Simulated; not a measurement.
# SnTe (Fm-3m): mode 4 T1u against carriers, fitted and tested on a withheld row

The database entry behind the starting cell differs from later determinations by our own check (about 0.3 % short), so it need not match the best structure at ambient conditions.

System: SnTe (Fm-3m), 1 Sn and 1 Te in the cell. Cell as run: a = 4.409, b = 4.409, c = 4.409 Å, angles 60.0, 60.0, 60.0°, 2 atoms. From the study “Free carriers and the phonons of SnTe (Fm-3m)”.

Method: DFT LDA, scalar-relativistic, plane waves, PAW; PAW set soft_1. Settings shared by all rows: cutoff 420 eV. At 2 and 10 × 10²⁰ cm⁻³ the coarser mesh moves the optical modes by up to 0.29 cm⁻¹, a measure of the error left by the mesh there. The response is adiabatic: the carriers follow the ions at once. Where they cannot, as for a zone-centre mode faster than their scattering, measured shifts differ, and line shapes are not given here. The background stands for dopants without their size, scattering or local bonds, and the cell is that of the neutral crystal, although carriers also change the volume at rest, which would shift the modes as well. In a polar crystal the carriers also screen the field of the longitudinal modes, often the largest effect; only modes without that field are treated here.

Electrons count positive and holes negative; without the LO-TO term; modes are tracked from the neutral crystal by their patterns, and those within 0.3 cm⁻¹ of each other stand once; the cell of the neutral crystal is kept and the atoms are relaxed where symmetry leaves them free; all runs use 30×30×30 k points and Fermi-Dirac smearing of 0.03 eV.

Computed values, one withheld:

| carriers (10²⁰ cm⁻³) | mode 4 T1u (cm⁻¹) |
| --- | --- |
| 0 | 33.74 |
| 1 | 35.34 |
| 2 | 36.62 |
| 4 | 38.86 |
| 6 | 41.04 |
| 10 | ? |
| 15 | 50.71 |

**Question.** What mode 4 T1u should the row at carriers = 10 10²⁰ cm⁻³ hold? Fit a suitable law to the other rows.

**Law.** No simple law fixes the shift; it is smooth in the density once the band edge is well sampled, so an empirical parabola is fitted to the doped rows. In symbols, ω = c0 + c1 x + c2 x², x in 10²⁰ cm⁻³, with mode 4 T1u in cm⁻¹.

**Fit.** Least squares on 5 rows gives c0 = 34.2335, c1 = 1.1692 and c2 = -0.0047296.

```csv
carriers (10²⁰ cm⁻³),computed,fit,computed − fit
1,35.34,35.398,-0.058
2,36.62,36.553,0.067
4,38.86,38.835,0.025
6,41.04,41.078,-0.038
15,50.71,50.707,0.003
```

At x = 4 the slope c1 + 2 c2 x is 1.13 cm⁻¹ for each 10²⁰ cm⁻³.

**Prediction.** At carriers = 10 10²⁰ cm⁻³ the law predicts 45.453 cm⁻¹. The computed value is 45.39 cm⁻¹, 0.063 below the prediction (0.1 % of it). The row lies between fitted rows, so this is an interpolation. The miss is 1.4 times the rms residual of the fit, 0.045.

Wall times in the study that this comes from, which may hold more runs than are used here (LDA, SnTe, 2 atoms, cutoff 420 eV), all on 8 threads of AMD EPYC 7B13 (Zen 3), shared host:

| run | charge | k-mesh | runs | wall time |
| --- | --- | --- | --- | --- |
| cell relaxation | 0 | 10×10×10 to 12×12×12 | 2 | 2.2 to 2.6 s each |
| SCF | -0.090925 to 0 | 30×30×30 | 7 | 4.1 to 4.8 s each |
| DFPT phonons | -0.090925 to 0 | 24×24×24 to 30×30×30 | 9 | 38 to 74 s each |

[Logs are printed without paths, hosts, clocks, repeated set-up lines and the standing remarks that a program may print on its own settings, such as how far it seeks lower states.]

[Hosts, paths, dates, database ids (printed as entryN), source tags and the programs' standing remarks are cut or masked in the printed files.]
